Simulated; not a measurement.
# ZrCoF6: which magnetic order is lowest

Wanted: the moments of ZrCoF6 and the energy of each order that was tried.

Method: PBEsol with U = 4.55 eV on Co d; plane-wave spin-polarised DFT, collinear, default PAW files, self-consistent single point.

### Step 1. Starting point

It takes space group Fm-3m (No. 225, cubic). Conventional cell: a = 7.989 Å, b = 7.989 Å, c = 7.989 Å, α = 90.00°, β = 90.00°, γ = 90.00°. Nearest to Zr lie 6 F at 1.98 Å. Nearest to Co lie 6 F at 2.01 Å. Nearest to F lie 1 Zr at 1.98 Å and 1 Co at 2.01 Å. Farther neighbours and most contacts between anions are not listed.

### Step 2. Start 1: ferro +

The density is converged from the given moments; the state reached depends on that start.

All moments start parallel, the simplest order.

Input file input.yaml:

```yaml
crystal:
  lattice:
    - [0.0, 3.9945, 3.9945]
    - [3.9945, 0.0, 3.9945]
    - [3.9945, 3.9945, 0.0]
  atoms:
    - { symbol: Zr, position: [0.5, 0.5, 0.5] }
    - { symbol: Co, position: [0.0, 0.0, 0.0], spin: 3.0 }
    - { symbol: F, position: [0.748, 0.252, 0.252] }
    - { symbol: F, position: [0.252, 0.748, 0.252] }
    - { symbol: F, position: [0.252, 0.748, 0.748] }
    - { symbol: F, position: [0.748, 0.252, 0.748] }
    - { symbol: F, position: [0.252, 0.252, 0.748] }
    - { symbol: F, position: [0.748, 0.748, 0.252] }
magnetization:
  spin_polarized: true
kpoints:
  mp_grid: { grid: [8, 8, 8] }
hamiltonian:
  xc: pbesol
  hubbard:
    sites: [{ species: Co, l: d, u_eff: 4.55 }]
    projectors: ortho-atomic
scf:
  occupations: { method: fermi_dirac, width: 0.1 }
checkpoint:
  write: ground.run
  compress: false
  write_wavefunctions: false
  write_every: 100000
output:
  write_density: true
  write_potential: true
  elf: true
  volumetric_format: npy
```

Started as:

```
$ dft run input.yaml --threads 4 --pin off --max-ram 8192MiB --backend cpu --events-out ev --progress --plain --runs-dir out
```

Numbers of over 12 decimals in the logs are rounded to 6 here.

What it wrote:

```text
Engine: dft, aarch64-unknown-linux-gnu
Pseudopotentials: kind: paw
Pseudopotential: Zr, paw, valence charge 12, recommended cutoff 420 eV (normal), Zr.paw
Pseudopotential: Co, paw, valence charge 17, recommended cutoff 420 eV (normal), Co.paw
Pseudopotential: F, paw, valence charge 7, recommended cutoff 420 eV (normal), F.paw
Functional definition: PBEsol
  exchange = pbesol_x
  correlation = pbesol_c
Crystal: 8 atoms, lattice volume = 127.473 Å³
Basis set: ecut = 420 eV, 2445 PW (Γ)
Bands: 45, of which v1, the nominal top of the filled ones, is band 36 counted from 1 (35 counted from 0)
Symmetry: 48 space group operations
Space group: Fm-3m (ITA 225), of the structure as read, at distance tolerance 5.0e-5 Å
Magnetic group: BNS 225.116 (UNI 1618), of the structure as read, at distance tolerance 5.0e-5 Å
k-points: 29 of 512
Non-local potential: Zr, projectors of the file, l = 0: 3, l = 1: 2, l = 2: 2, l = 3: 2
Non-local potential: Co, projectors of the file, l = 0: 3, l = 1: 2, l = 2: 3, l = 3: 1
Non-local potential: F, projectors of the file, l = 0: 2, l = 1: 2, l = 2: 1
PAW form: soft (Blöchl's): semilocal exchange-correlation on the pseudo side does not see the compensation charge
PAW frozen core: Zr, regenerated for the run's functional, and the local potential with it (the file was generated under x = pbe(κ = 0.804, μ = 0.219515), c = pbe(β = 0.066725))
PAW frozen core: Co, regenerated for the run's functional, and the local potential with it (the file was generated under x = pbe(κ = 0.804, μ = 0.219515), c = pbe(β = 0.066725))
PAW frozen core: F, regenerated for the run's functional, and the local potential with it (the file was generated under x = pbe(κ = 0.804, μ = 0.219515), c = pbe(β = 0.066725))
PAW one-centre angular grid: Zr, 590 points (default); XC on 64 Gauss nodes
PAW one-centre angular grid: Co, 590 points (default); XC on 64 Gauss nodes
PAW one-centre angular grid: F, 110 points (default); XC on 64 Gauss nodes
Initial density: superposition of atomic densities (chi_scale 0.1, normalization cell, long waves kept (reshape's long-wave potential 0.01 eV rms))
Starting moments: Σ|m| = 3 μB on 1 of 8 sites
Initial wavefunctions: pseudopotential atomic-orbital guess
Functional: x = pbesol(κ = 0.804, μ = 0.123457), c = pbesol(β = 0.046)
SCF iter   1: F=—  HF=-14049.673023 eV  |F-HF|=—  |Δ(HF+E_count)|=         —  Δρ=3.17e-1 (↑1.05e-1 ↓3.17e-1)  dr2=1.78e2  dr2_m=1.65e1  M=0.175 μB ∫|m|=0.245 μB  β_m=0.30  ethr=3.10e-3  ⟨swp⟩=7.2  Hψ=10694  notcnv=0
preconditioner: auto → none  [metal: Δε(μ)=0.003 eV  Ē_g=15.638 eV  σ=0.100 eV  W_gap=0.01  n_scr=26 (ndim 8)  ℏωp=25.7 eV  f_vac=0.236  D(μ)=11.29/eV (n_scr^D=136)  sad-step TF]
SCF iter   2: F=—  HF=-14029.229820 eV  |F-HF|=—  |Δ(HF+E_count)|=    2.04e1  Δρ=7.96e-2 (↑3.62e-2 ↓7.96e-2)  dr2=4.59e0  dr2_m=1.61e0  M=3.000 μB ∫|m|=3.010 μB  β_m=1.00  ethr=3.10e-3  ⟨swp⟩=4.0  Hψ=6797  notcnv=0  defer=158
SCF iter   3: F=—  HF=-14027.722158 eV  |F-HF|=—  |Δ(HF+E_count)|=    1.51e0  Δρ=2.77e-2 (↑2.47e-2 ↓2.77e-2)  dr2=1.21e0  dr2_m=1.09e-2  M=3.000 μB ∫|m|=3.018 μB  β_m=1.00  ethr=3.10e-3  ⟨swp⟩=3.0  Hψ=5680  notcnv=0  defer=111
SCF iter   4: F=—  HF=-14028.185072 eV  |F-HF|=—  |Δ(HF+E_count)|=   4.63e-1  Δρ=6.45e-3 (↑6.27e-3 ↓6.45e-3)  dr2=4.22e-2  dr2_m=6.53e-3  M=3.000 μB ∫|m|=3.022 μB  β_m=0.30  ethr=1.70e-3  ⟨swp⟩=2.8  Hψ=5697  notcnv=0  defer=177
Mixer restart at iter 4: flushing history
spin-set hold released at iteration 4 (site moments contracting): the magnetisation degrees of freedom join the quasi-Newton model from the next iteration; the mixer history was flushed
SCF iter   5: F=—  HF=-14028.584115 eV  |F-HF|=—  |Δ(HF+E_count)|=   3.99e-1  Δρ=7.08e-3 (↑4.45e-3 ↓7.08e-3)  dr2=5.15e-2  dr2_m=7.44e-3  M=3.000 μB ∫|m|=3.026 μB  β_m=0.65  ethr=5.94e-5  ⟨swp⟩=2.0  Hψ=4591  notcnv=0  defer=177
SCF iter   6: F=—  HF=-14029.207588 eV  |F-HF|=—  |Δ(HF+E_count)|=   6.23e-1  Δρ=1.53e-2 (↑1.17e-2 ↓1.53e-2)  dr2=6.23e-1  dr2_m=5.30e-3  M=3.000 μB ∫|m|=3.024 μB  β_m=0.47  ethr=5.94e-5  ⟨swp⟩=3.0  Hψ=5899  notcnv=0  defer=221
SCF iter   7: F=—  HF=-14029.040921 eV  |F-HF|=—  |Δ(HF+E_count)|=   1.67e-1  Δρ=1.10e-3 (↑4.58e-4 ↓1.10e-3)  dr2=8.01e-4  dr2_m=5.78e-4  M=3.000 μB ∫|m|=3.031 μB  β_m=0.60  ethr=5.94e-5  ⟨swp⟩=2.7  Hψ=5628  notcnv=0  defer=212
SCF iter   8: F=—  HF=-14029.041103 eV  |F-HF|=—  |Δ(HF+E_count)|=   1.82e-4  Δρ=4.86e-4 (↑2.14e-4 ↓4.86e-4)  dr2=4.09e-4  dr2_m=4.81e-5  M=3.000 μB ∫|m|=3.030 μB  β_m=0.58  ethr=1.13e-6  ⟨swp⟩=2.0  Hψ=4904  notcnv=0  defer=212
SCF iter   9: F=—  HF=-14029.041035 eV  |F-HF|=—  |Δ(HF+E_count)|=   6.78e-5  Δρ=1.91e-4 (↑1.42e-4 ↓1.91e-4)  dr2=1.07e-4  dr2_m=8.77e-6  M=3.000 μB ∫|m|=3.030 μB  β_m=0.48  ethr=5.76e-7  ⟨swp⟩=2.2  Hψ=3768  notcnv=0  defer=212
[...]
SCF 1 converged in 12 iterations: F = -14029.041010 eV  dr2 = 3.65e-9
  greatest PAW one-centre occupation: 1.004 electrons in one spin orbital (limit 2), on the Co atom at site 1 (counted from 0), in its partial waves of l = 1
Symmetry: 12 space group operations
k-points: 65 of 512
Initial density: read from a saved state, or passed on in memory by an earlier SCF of this step, an earlier step, the calling program or the single point that the run made first
Starting moments: Σ|m| = 3 μB on 1 of 8 sites; this step starts from the density that it was given
[...]
preconditioner: auto → Resta (q_TF=auto, 2.475 Å⁻¹)  ε∞=3.5  [insulator: Δε(μ)=3.778 eV  Ē_g=16.388 eV  σ=0.100 eV  W_gap=1.00  n_scr=26 (ndim 8)  ℏωp=25.7 eV  f_vac=0.306  D(μ)=0.00/eV (n_scr^D=0)  ε∞_Penn≈3.5]
spin=Collinear: Resta preconditioning applied to the charge; magnetization (m = ρ↑ − ρ↓) channel mixes plain (no charge-response kernel on spin).
[...]
SCF iter   5: F=—  HF=-14030.346126 eV  |F-HF|=—  |Δ(HF+E_count)|=   7.06e-6  Δρ=1.63e-5 (↑1.63e-5 ↓8.52e-6)  dr2=3.58e-7  dr2_m=4.38e-8  M=3.000 μB ∫|m|=3.030 μB  ethr=2.28e-8  ⟨swp⟩=1.0  Hψ=16506  notcnv=0
SCF iter   6: F=-14030.346126 eV  HF=-14030.346126 eV  |F-HF|=9.24e-9  |Δ(HF+E_count)|=   1.08e-8  Δρ=2.79e-6 (↑1.50e-6 ↓2.79e-6)  dr2=1.09e-8  dr2_m=7.83e-10  M=3.000 μB ∫|m|=3.030 μB  ethr=1.41e-10  ⟨swp⟩=1.0  Hψ=15021  notcnv=0
SCF iter   7: F=-14030.346126 eV  HF=-14030.346126 eV  |F-HF|=9.23e-9  |Δ(HF+E_count)|=  4.00e-11  Δρ=2.78e-6 (↑1.50e-6 ↓2.78e-6)  dr2=1.09e-8  dr2_m=7.83e-10  M=3.000 μB ∫|m|=3.030 μB  ethr=1.54e-11  ⟨swp⟩=1.0  Hψ=17885  notcnv=0
SCF 2 converged in 7 iterations: F = -14030.346126 eV  dr2 = 1.09e-8
iter 1 solved again at ethr=9.63e-8 eV; its pass at ethr=3.10e-3 eV (dr2=6.84e-5 eV) is discarded
SCF iter   1: F=—  HF=-14030.346126 eV  |F-HF|=—  |Δ(HF+E_count)|=         —  Δρ=2.73e-6 (↑1.50e-6 ↓2.73e-6)  dr2=1.04e-8  dr2_m=7.43e-10  M=3.000 μB ∫|m|=3.030 μB  β_m=0.30  ethr=9.63e-8  ⟨swp⟩=3.4  Hψ=39839  notcnv=0
eigensolver tolerance schedule: the retry pair's looser diagonalisation over-reported the residual by 6560.87 of it (diagonalisation noise at 0.26 of the residual, at the tolerance the schedule requests for it); recorded, not acted on — ethr = c·dr2/N_el stays at c = 1.0e-1
preconditioner: auto → Resta (q_TF=auto, 2.475 Å⁻¹)  ε∞=3.5  [insulator: Δε(μ)=4.154 eV  Ē_g=16.394 eV  σ=0.100 eV  W_gap=1.00  n_scr=26 (ndim 8)  ℏωp=25.7 eV  f_vac=0.305  D(μ)=0.00/eV (n_scr^D=0)  ε∞_Penn≈3.5]
spin=Collinear: Resta preconditioning applied to the charge; magnetization (m = ρ↑ − ρ↓) channel mixes plain (no charge-response kernel on spin).
SCF iter   2: F=-14030.346126 eV  HF=-14030.346126 eV  |F-HF|=1.39e-9  |Δ(HF+E_count)|=   3.69e-8  Δρ=1.35e-6 (↑4.83e-7 ↓1.35e-6)  dr2=1.94e-9  dr2_m=4.54e-10  M=3.000 μB ∫|m|=3.030 μB  ethr=1.47e-11  ⟨swp⟩=6.8  Hψ=18930  notcnv=0
SCF 3 converged in 2 iterations: F = -14030.346126 eV  dr2 = 1.94e-9
Symmetry: 4 space group operations
k-points: 150 of 512
Initial wavefunctions: those read from a saved state, or passed on in memory by an earlier step or the calling program
iter 1 solved again at ethr=2.77e-12 eV; its pass at ethr=1.41e-6 eV (dr2=1.97e-9 eV) is discarded
SCF iter   1: F=—  HF=-14030.346126 eV  |F-HF|=—  |Δ(HF+E_count)|=         —  Δρ=1.36e-6 (↑4.86e-7 ↓1.36e-6)  dr2=1.97e-9  dr2_m=4.55e-10  M=3.000 μB ∫|m|=3.030 μB  ethr=2.77e-12  ⟨swp⟩=1.0  Hψ=59683  notcnv=0
spin=Collinear: Resta preconditioning applied to the charge; magnetization (m = ρ↑ − ρ↓) channel mixes plain (no charge-response kernel on spin).
SCF iter   2: F=—  HF=-14030.346127 eV  |F-HF|=—  |Δ(HF+E_count)|=   1.64e-7  Δρ=1.46e-5 (↑1.27e-5 ↓1.46e-5)  dr2=8.58e-7  dr2_m=1.44e-8  M=3.000 μB ∫|m|=3.030 μB  ethr=1.41e-6  ⟨swp⟩=1.0  Hψ=37639  notcnv=0
SCF iter   3: F=-14030.346126 eV  HF=-14030.346126 eV  |F-HF|=5.30e-9  |Δ(HF+E_count)|=   1.63e-7  Δρ=1.37e-6 (↑1.31e-6 ↓1.37e-6)  dr2=5.90e-9  dr2_m=4.22e-11  M=3.000 μB ∫|m|=3.030 μB  ethr=1.41e-10  ⟨swp⟩=1.0  Hψ=28200  notcnv=0
an SCF along what the orbitals of the run's state read of its open shells (or to have them read: on a GPU, or by another smearing), with 44 of the crystal's symmetry operations given up (150 k-points in place of 29), reached no lower state that the run goes on to. This is no proof of a minimum
SCF converged after 2 iterations
Magnetization: 3.0000 μB (37.0000 up, 34.0000 down)
Absolute magnetization: 3.0279 μB (∫|ρ↑−ρ↓|, with the PAW one-centre terms)
Spin contamination: 0.0031 ħ² per cell (⟨S²⟩ above its minimum at these occupations)
Per-site moments (μB) at R_I (Å): [(0.010493, 0.817275), (2.626509, 0.830457), (0.024354, 0.817275), (0.024354, 0.817275), (0.024354, 0.817275), (0.024354, 0.817275), (0.024354, 0.817275), (0.024354, 0.817275)]
Free energy (F): -14030.346126 eV
Harris-Foulkes:  -14030.346126 eV  (|F-HF|=1.39e-9)
Internal energy: -14030.346126 eV  (E = F + TS)
E sigma→0 (E₀):  -14030.346126 eV
Fermi energy:    4.115539 eV
--- Per-component energies (eV) ---
  E_band       = -1024.369226
  E_kinetic    = 2010.933795
  E_local      = -10292.773768  (includes V_loc(G=0)·N_el)
  E_nonlocal   = 989.619353
  E_hartree    = 4121.854380
  E_xc         = -783.814700
  E_vxc        = -994.838704  (∫ρ·V_xc dr)
  E_hubbard    = 0.503161  (on-site DFT+U / exact-exchange correction)
  E_vhub       = -15.366773  (the Hubbard potential's part of the band-sum identity)
  E_paw        = -5547.593127  (= ΣΔE_a)
  E_vpaw       = -965.660930  (= ΣTr[D̂ρ^β])
  E_aug_tail   = 0.012358  (compensation charges beyond the density's cutoff)
  E_ewald      = -4529.696374
  E_core_change = 0.608795  (= ΣΔE_core)
  E_smearing   = -0.000000  (= −TS)
  E_closure    = -0.000000  (closes the sum)
  Σ components = -14030.346126   (vs F -14030.346126, Δ=0.00e0)
--- Band table (eV; the first three rows and the last of 130) ---
  k-point 0 ↑: bands = [... 32 lower, 0.1692, 0.1692, 0.1834, 0.4613, 0.4613, 7.5569, 7.5787, 7.5787, ... 5 higher]
  k-point 1 ↑: bands = [... 32 lower, 0.1332, 0.1417, 0.1503, 0.6710, 0.6752, 7.5608, 7.5721, 7.5836, ... 5 higher]
  k-point 2 ↑: bands = [... 32 lower, 0.0799, 0.2621, 0.3081, 1.0420, 1.0473, 7.5405, 7.5834, 7.5953, ... 5 higher]
  k-point 64 ↓: bands = [... 32 lower, 1.8501, 1.8501, 6.4087, 7.3948, 7.3948, 7.5243, 7.6260, 7.6260, ... 5 higher]
Occupation matrices written to <dir>
```

Wall time 2 min (4 threads of Arm Neoverse V2, shared host); peak memory 3.8 GiB; 8.1 min of CPU time.

Site moment by atom:

| atom | site moment (μB) |
| --- | --- |
| Zr1 | 0.01 |
| Co2 | 2.63 |
| F3 | 0.02 |
| F4 | 0.02 |
| F5 | 0.02 |
| F6 | 0.02 |
| F7 | 0.02 |
| F8 | 0.02 |

The run ends ferromagnetic, with moments up to 2.63 μB.

Spin density in the ac plane of the conventional cell at fractional y = 0.000, with atoms of Zr and Co and F within 0.2 Å of it.

Values in units of 1e0 e/Å³, 12 rows by 16 columns, each cell a mean:
```
2.6 0.4 0.0 0.0 0.0 0.0 0.0 0.0 0.0 0.0 0.0 0.0 0.0 0.0 0.1 1.5
0.1 0.0 0.0 0.0 0.0 0.0 0.0 0.0 0.0 0.0 0.0 0.0 0.0 0.0 0.0 0.0
0.1 0.0 0.0 0.0 0.0 0.0 0.0 0.0 0.0 0.0 0.0 0.0 0.0 0.0 0.0 0.0
0.0 0.0 0.0 0.0 0.0 0.0 0.0 0.0 0.0 0.0 0.0 0.0 0.0 0.0 0.0 0.0
0.0 0.0 0.0 0.0 0.0 0.0 0.0 0.2 0.2 0.0 0.0 0.0 0.0 0.0 0.0 0.0
0.0 0.0 0.0 0.0 0.1 0.0 0.3 2.7 4.5 0.5 0.0 0.0 0.0 0.0 0.0 0.0
0.0 0.0 0.0 0.0 0.0 0.0 0.1 1.5 2.6 0.4 0.0 0.0 0.0 0.0 0.0 0.0
0.0 0.0 0.0 0.0 0.0 0.0 0.0 0.0 0.1 0.0 0.0 0.0 0.0 0.0 0.0 0.0
0.0 0.0 0.0 0.0 0.0 0.0 0.0 0.0 0.1 0.0 0.0 0.0 0.0 0.0 0.0 0.0
0.0 0.0 0.0 0.0 0.0 0.0 0.0 0.0 0.0 0.0 0.0 0.0 0.0 0.0 0.0 0.0
0.2 0.0 0.0 0.0 0.0 0.0 0.0 0.0 0.0 0.0 0.0 0.0 0.0 0.0 0.0 0.2
4.5 0.5 0.0 0.0 0.0 0.0 0.0 0.0 0.0 0.0 0.0 0.0 0.1 0.0 0.3 2.7
```
Columns run along a (8.0 Å), rows up along c (8.0 Å), edges of the conventional cell, whose origin can differ from the input's. Atoms in or near the plane, at fractional coordinates: Zr at (0.50, 0.00), Zr at (0.00, 0.50), Co at (0.00, 0.00), Co at (0.50, 0.50), F at (0.25, 0.00), F at (0.75, 0.50), F at (0.75, 0.00), F at (0.25, 0.50), F at (0.00, 0.25), F at (0.50, 0.75), F at (0.50, 0.25), F at (0.00, 0.75).

Valence density in the ac plane of the conventional cell at fractional y = 0.000, with atoms of Zr and Co and F within 0.2 Å of it. It is the smooth field of the valence electrons, not physical close to the nuclei.

Ten steps, logarithmic in the rise over the least value, from '_' (0 e/Å³) to '@' (40 e/Å³), each cell a mean:
```
@@**::::==****--::==++++==--::++**++--..==%%
==--....::----....::====--....::----..__::==
....______..______..::::..______..________..
--::______________..----::..____________..--
**==..____________--****==..____________--++
##++::__________..--**##++::__________..--**
++--..____________::==++--..____________::++
::..______________..::::..______________..::
--::..__..::..____..::::..____..::....__..--
====::..--++==::..--****==....--++==::..--==
====--::++##**--..==@@@@**::::++##**--::==++
++==--::++**++--..==%%@@**::::==****--::==++
==--....::----..__::====--....::----....::==
::..______..________......______..______..::
--::..____________..----::______________..--
**==..____________--++**==..____________--**
##++::__________..--**##++::__________..--**
++--..____________::++++--..____________::==
::..______________..::::..______________..::
::..____..::....__..----::..__..::..____..::
**==....--++==::..--======::..--++==::..--**
@@**::::++##**--::==++====--::++##**--..==@@
```
Columns run along a (8.0 Å), rows up along c (8.0 Å), edges of the conventional cell, whose origin can differ from the input's. Atoms in or near the plane, at fractional coordinates: Zr at (0.50, 0.00), Zr at (0.00, 0.50), Co at (0.00, 0.00), Co at (0.50, 0.50), F at (0.25, 0.00), F at (0.75, 0.50), F at (0.75, 0.00), F at (0.25, 0.50), F at (0.00, 0.25), F at (0.50, 0.75), F at (0.50, 0.25), F at (0.00, 0.75).

ELF in the ac plane of the conventional cell at fractional y = 0.000, with atoms of Zr and Co and F within 0.2 Å of it. It is the smooth field of the valence electrons, not physical close to the nuclei.

Ten even steps from '_' (0.00) to '@' (0.94), each cell a mean:
```
@@++..==%%####**--##**++%%====####%%**..--%%
--::__::**%%%%++..==####**::--##%%##==..::--
....____--++==::__..----::....--++==..__....
##**--____..____::++******--____..____..==**
##%%**::________==%%####%%**::________==##%%
**%%##--______..++%%##**%%##::______..++%%##
##%%++..________--**%%%%##++..________--####
==--..__..--::____::====--..__..::::__..--==
++--....++##**--____......__..++##**--..::==
####----%%%%%%**..::++**==..--##%%%%**::**%%
::##++==##**####..--@@@@**..==%%**##**--##++
++%%====####%%**..--%%@@++..==%%####**--##**
##**::--##%%##==..::----::__::**%%%%++..==##
--::....--++==..__........____--++==::__..--
****--____..____..==**##**--____..____::++**
##%%**::________==##%%##%%**::________==%%##
**%%##::______..++%%##**%%##--______..++%%##
%%##++..________--######%%++..________--**%%
==--..__..::::__..--====--..__..--::____::==
....__..++##**--..::==++--....++##**--____..
**==..--##%%%%**::**%%####----%%%%%%**..::++
@@**..==%%**##**--##++::##++==##**####..--@@
```
Columns run along a (8.0 Å), rows up along c (8.0 Å), edges of the conventional cell, whose origin can differ from the input's. Atoms in or near the plane, at fractional coordinates: Zr at (0.50, 0.00), Zr at (0.00, 0.50), Co at (0.00, 0.00), Co at (0.50, 0.50), F at (0.25, 0.00), F at (0.75, 0.50), F at (0.75, 0.00), F at (0.25, 0.50), F at (0.00, 0.25), F at (0.50, 0.75), F at (0.50, 0.25), F at (0.00, 0.75).

(Part 1 of 2 ends here.)

[Logs and program files are shortened in this print: banners, set-up blocks, solver, clock and traceback lines can be left out without a mark of their own.]

[Logs are printed without paths, hosts, clocks, repeated set-up lines and the standing remarks that a program may print on its own settings, such as how far it seeks lower states.]

[Hosts, paths, dates, database ids (printed as entryN), source tags and the programs' standing remarks are cut or masked in the printed files.]

[Where a cell is said to come from a database of computed structures, the database is the Materials Project.]
